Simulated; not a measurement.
# Angle-resolved view of bilayer T-NbTe2, part 3 of 3

How far below the vacuum do the levels of bilayer T-NbTe2 lie, and where along the normal do they sit? The plain 1×1 cell leaves out the charge-density wave that the real sheet forms. Spin–orbit coupling is left out of the bands unless a step names it.

DFT, LDA, plane-wave PAW, default files, scalar-relativistic.

So far. Step 3 (Relaxation): Moves this large partly reflect the lattice, which isn't this functional's own: the parent crystal stands at -5.0 GPa. Step 4 (Bands by layer): The largest force component on a free atom is 0.138 eV/Å. The relaxation held a dispersion term that this run leaves out, so the two needn't agree; the term doesn't enter the levels. At the Fermi level the DOS is 4.67 states/eV a cell, and on the broadened curves Nb 4d holds 68 % of the total there.

### 5. A slab without images along the normal

Cutting the Coulomb interaction along the normal removes the images by another route.

File input.yaml:

```yaml
crystal:
  lattice:
    - [3.7204640794, 3.0e-10, 0.0]
    - [-1.86023204, 3.2220164065, 0.0]
    - [0.0, 0.0, 25.7848436703]
  atoms:
    - { symbol: Te, position: [0.3333333333, 0.6666666667, 0.6882023776] }
    - { symbol: Nb, position: [0.0, 0.0, 0.6192983146] }
    - { symbol: Te, position: [0.6666666667, 0.3333333333, 0.5518323159] }
    - { symbol: Te, position: [0.3333333333, 0.6666666667, 0.4481676841] }
    - { symbol: Nb, position: [0.0, 0.0, 0.3807016854] }
    - { symbol: Te, position: [0.6666666667, 0.3333333333, 0.3117976224] }
  periodic: [true, true, false]
kpoints:
  mp_grid: { grid: [12, 12, 1] }
scf:
  occupations: { method: fermi_dirac, width: 0.05 }
  n_extra_bands: 10
hamiltonian:
  xc: lda
  pseudopotentials: { kind: paw }
output:
  forces: true
  write_potential: true
  volumetric_format: []
  dos:
    projected: true
    de: 0.05
    e_range: [-30, 12]
    method: { smearing: { sigma: 0.15, scheme: gaussian } }
```

On the command line:

```sh
> dft run input.yaml --threads 4 --pin off --max-ram 12288MiB --backend cpu --events-out ev --progress --plain --runs-dir out
```

Run time: 5.9 s. Hardware: 4 threads of Intel Xeon 6975P-C (Granite Rapids), shared host; peak memory 1.3 GiB.

This step gave:

```
energy at zero smearing : -36196.2544 eV
Fermi energy            : -4.926 eV
```

The DOS has structure finer than the step of the table below, so its rows give means over 0.5 eV, whole bins alone (the curve runs from -15.0 to 3.62 eV). Peaks (eV: height): total -10.97: 7.72, -2.88: 9.53, -2.38: 8.56, 1.32: 9.23; Te 5p -4.08: 3.93, -2.88: 5.65, -2.38: 4.81, -1.57: 4.13; Nb 4d -2.88: 3.38, 0.03: 3.17, 1.32: 6.70, 3.12: 2.67; Te 5s -10.97: 6.42; Nb 5s -12.18: 0.359, -11.78: 0.365, 1.62: 0.281, 3.12: 0.338.

* holds the states left over by the projection beside any projected weight of its own. Table of DOS by E, zero at the Fermi level; means over each step; values in states/eV/cell:

```
E (eV)   total   Te 5p    Nb 4d    Te 5s    Nb 5s   Nb 5p*    Te 4d
 -14.0       0       0        0        0        0        0        0
 -13.5  0.0113  2.8e-4   4.4e-5  0.00746  0.00352   2.1e-5   6.0e-8
 -13.0   0.458  0.0167  0.00416    0.307    0.129  0.00128   8.7e-6
 -12.5   0.897  0.0472   0.0196    0.617    0.208  0.00353   4.4e-5
 -12.0    1.89  0.0944   0.0682     1.38    0.328   0.0103   1.4e-4
 -11.5    3.97   0.152    0.291     3.19    0.310   0.0271   3.5e-4
 -11.0    6.92   0.162    0.707     5.80    0.207   0.0471   4.5e-4
 -10.5    1.85  0.0266    0.153     1.64   0.0204   0.0147   9.9e-5
 -10.0  3.0e-4       0   2.9e-5   2.6e-4   1.2e-6   2.2e-6   1.5e-8
  -9.5       0       0        0        0        0        0        0
  -9.0       0       0        0        0        0        0        0
  -8.5       0       0        0        0        0        0        0
  -8.0       0       0        0        0        0        0        0
  -7.5       0       0        0        0        0        0        0
  -7.0       0       0        0        0        0        0        0
  -6.5       0       0        0        0        0        0        0
  -6.0  0.0974  0.0681   0.0179  0.00143  0.00927   6.4e-4   2.3e-5
  -5.5    2.03    1.41    0.377   0.0424    0.184   0.0148   5.8e-4
  -5.0    3.92    2.82    0.766   0.0773    0.220   0.0346  0.00110
  -4.5    3.35    2.41    0.606   0.0942    0.189   0.0450  0.00116
  -4.0    4.70    3.22     1.05    0.174    0.188   0.0685  0.00173
  -3.5    4.02    2.67     1.03    0.120    0.131   0.0686  0.00188
  -3.0    8.05    4.85     2.73    0.231   0.0995    0.140  0.00427
  -2.5    7.67    4.34     2.95    0.208   0.0556    0.108  0.00473
  -2.0    5.03    3.30     1.45    0.150   0.0362   0.0987  0.00246
  -1.5    4.86    3.26     1.33    0.129   0.0357    0.105  0.00200
  -1.0    3.15    1.89     1.14   0.0418  0.00912   0.0626  0.00134
  -0.5    3.00    1.22     1.65   0.0453   0.0202   0.0641  0.00179
   0.0    3.99    1.08     2.72   0.0613   0.0306   0.0839  0.00243
   0.5    2.27   0.723     1.45   0.0236   0.0231   0.0464   9.7e-4
   1.0    6.19    2.07     3.88   0.0634   0.0625    0.112  0.00167
   1.5    7.73    1.78     5.60   0.0544    0.180    0.113  0.00137
   2.0    2.09   0.504     1.44   0.0242   0.0719   0.0409   4.1e-4
   2.5    3.57    1.25     1.79    0.163   0.0458    0.315  0.00284
   3.0    4.87    1.91     2.11    0.168    0.188    0.489  0.00338
```

This run's widths, added to any smearing of the DOS itself: Gaussian 0.35 eV, Lorentzian 0.2 eV plus 0.08 an eV of depth. The intensity by binding energy, zero at the Fermi level; values in % of the maximum within 13 eV:

```
binding energy (eV)  21.2 eV  60 eV  1486.7 eV  9251.7 eV
                 -1     2.81   2.84       2.75       1.98
                  0     42.8   39.1       31.5       14.5
                  1     50.3   50.4       49.4       34.4
                  2     72.8   74.8       77.4       58.4
                  3     91.2   92.1       94.3       69.5
                  4     49.0   53.7       58.8       49.2
                  5     33.2   34.0       42.5       37.0
                  6     8.41   9.07       11.3       10.4
                  7     2.46   3.32       4.17       4.73
                  8     1.45   2.88       3.82       5.35
                  9     1.32   4.32       6.02       9.67
                 10     2.62   12.7       18.0       30.7
                 11     6.73   39.2       57.1       98.9
                 12        -   20.9       32.5       56.9
                 13        -   7.26       11.8       20.8
                 14        -   2.74       4.29       7.38
```

The planar mean, electrostatic potential oscillates, so the rows of the table below give means over windows of 2 Å about each position, cut where the curve ends. Its maxima inside the range that stand out by 2 % of the span (Å: eV): 8.1: 0.680, 11.5: 0.440, 13.0: 1.91, 14.3: 0.445, 17.7: 0.675. Its minima: 7.5: -2.38, 9.8: -13.8, 12.1: -2.71, 13.7: -2.71, 16.0: -13.8, 18.3: -2.38.

From the Fermi level. Table of planar mean, electrostatic potential by z; means over each step:

```
z (Å)  planar mean, electrostatic potential (eV)
    0                                       4.93
    2                                       4.93
    4                                       4.92
    6                                       4.32
    8                                      -1.71
   10                                      -8.98
   12                                     -0.752
   14                                      -1.46
   16                                      -8.99
   18                                     -0.944
   20                                       4.60
   22                                       4.92
   24                                       4.93
   26                                       4.93
   28                                       4.93
   30                                       4.93
   32                                       4.93
   34                                       4.93
   36                                       4.93
   38                                       4.93
   40                                       4.93
   42                                       4.93
```

Spectra as before, but with a recipe of its own (widths, and in some runs the light), which changes peak heights and what is resolved: Gaussian 0.35 eV, Lorentzian 0.2 eV plus 0.08 times the binding energy, unpolarised light, analyser at 54.7°, emission 30° from the normal, Fermi edge at 20 K; some photon energies differ too.

The two runs compared:

```
                      quantity  this run  base run  difference
work function, upper face (eV)     4.926    4.9259      1.0e-4
work function, lower face (eV)     4.926    4.9259      1.0e-4
```

The work function move by 0.00 eV at most against the base run, so this change doesn't matter for them.

### 6. Outcome

* work function: 4.93 eV

In words: The Fermi level of bilayer T-NbTe2 lies 4.93 eV below the vacuum. At 21.2 eV the valence spectrum has its highest listed peaks within 10.8 eV at 0.2 eV (Nb 4d), 0.8 eV (Nb 4d), 1.6 eV (Nb 4d), 2.5 eV (Nb 4d) and 2.8 eV (Nb 4d). At 1486.7 eV the valence spectrum has its highest listed peaks within 13 eV at 0.2 eV (Nb 4d), 1.6 eV (Te 5p), 2.9 eV (Te 5p), 4.0 eV (Te 5p) and 11.1 eV (Te 5s). The shell named is the one with most of the intensity, cross sections included, not always the one with most states there. In the main run, from 1486.7 eV towards hard X-rays the Te 5s share grows by 23 points, as its cross section falls more slowly with photon energy than those of the shells it gains on. With Coulomb interaction cut along the normal, the work function stays within 0.02 eV. The structure comes from a computed Materials Project entry, not from a measurement. This material forms a charge-density wave below an ordering temperature, which the 1×1 cell can't hold. The in-plane lattice is the parent's, not this functional's own. Small or evenly spaced maxima in the DOS and spectra can be ripples of the k-mesh. Spin–orbit coupling is left out, which matters for the heavy atoms here.

[Logs are printed without paths, hosts, clocks, repeated set-up lines and the standing remarks that a program may print on its own settings, such as how far it seeks lower states.]

[Hosts, paths, dates, database ids (printed as entryN), source tags and the programs' standing remarks are cut or masked in the printed files.]

[Maps of the electrostatic potential energy from the program leave out the sawtooth potential of an applied field or a dipole correction, so their vacuum need not be flat; work functions include it.]
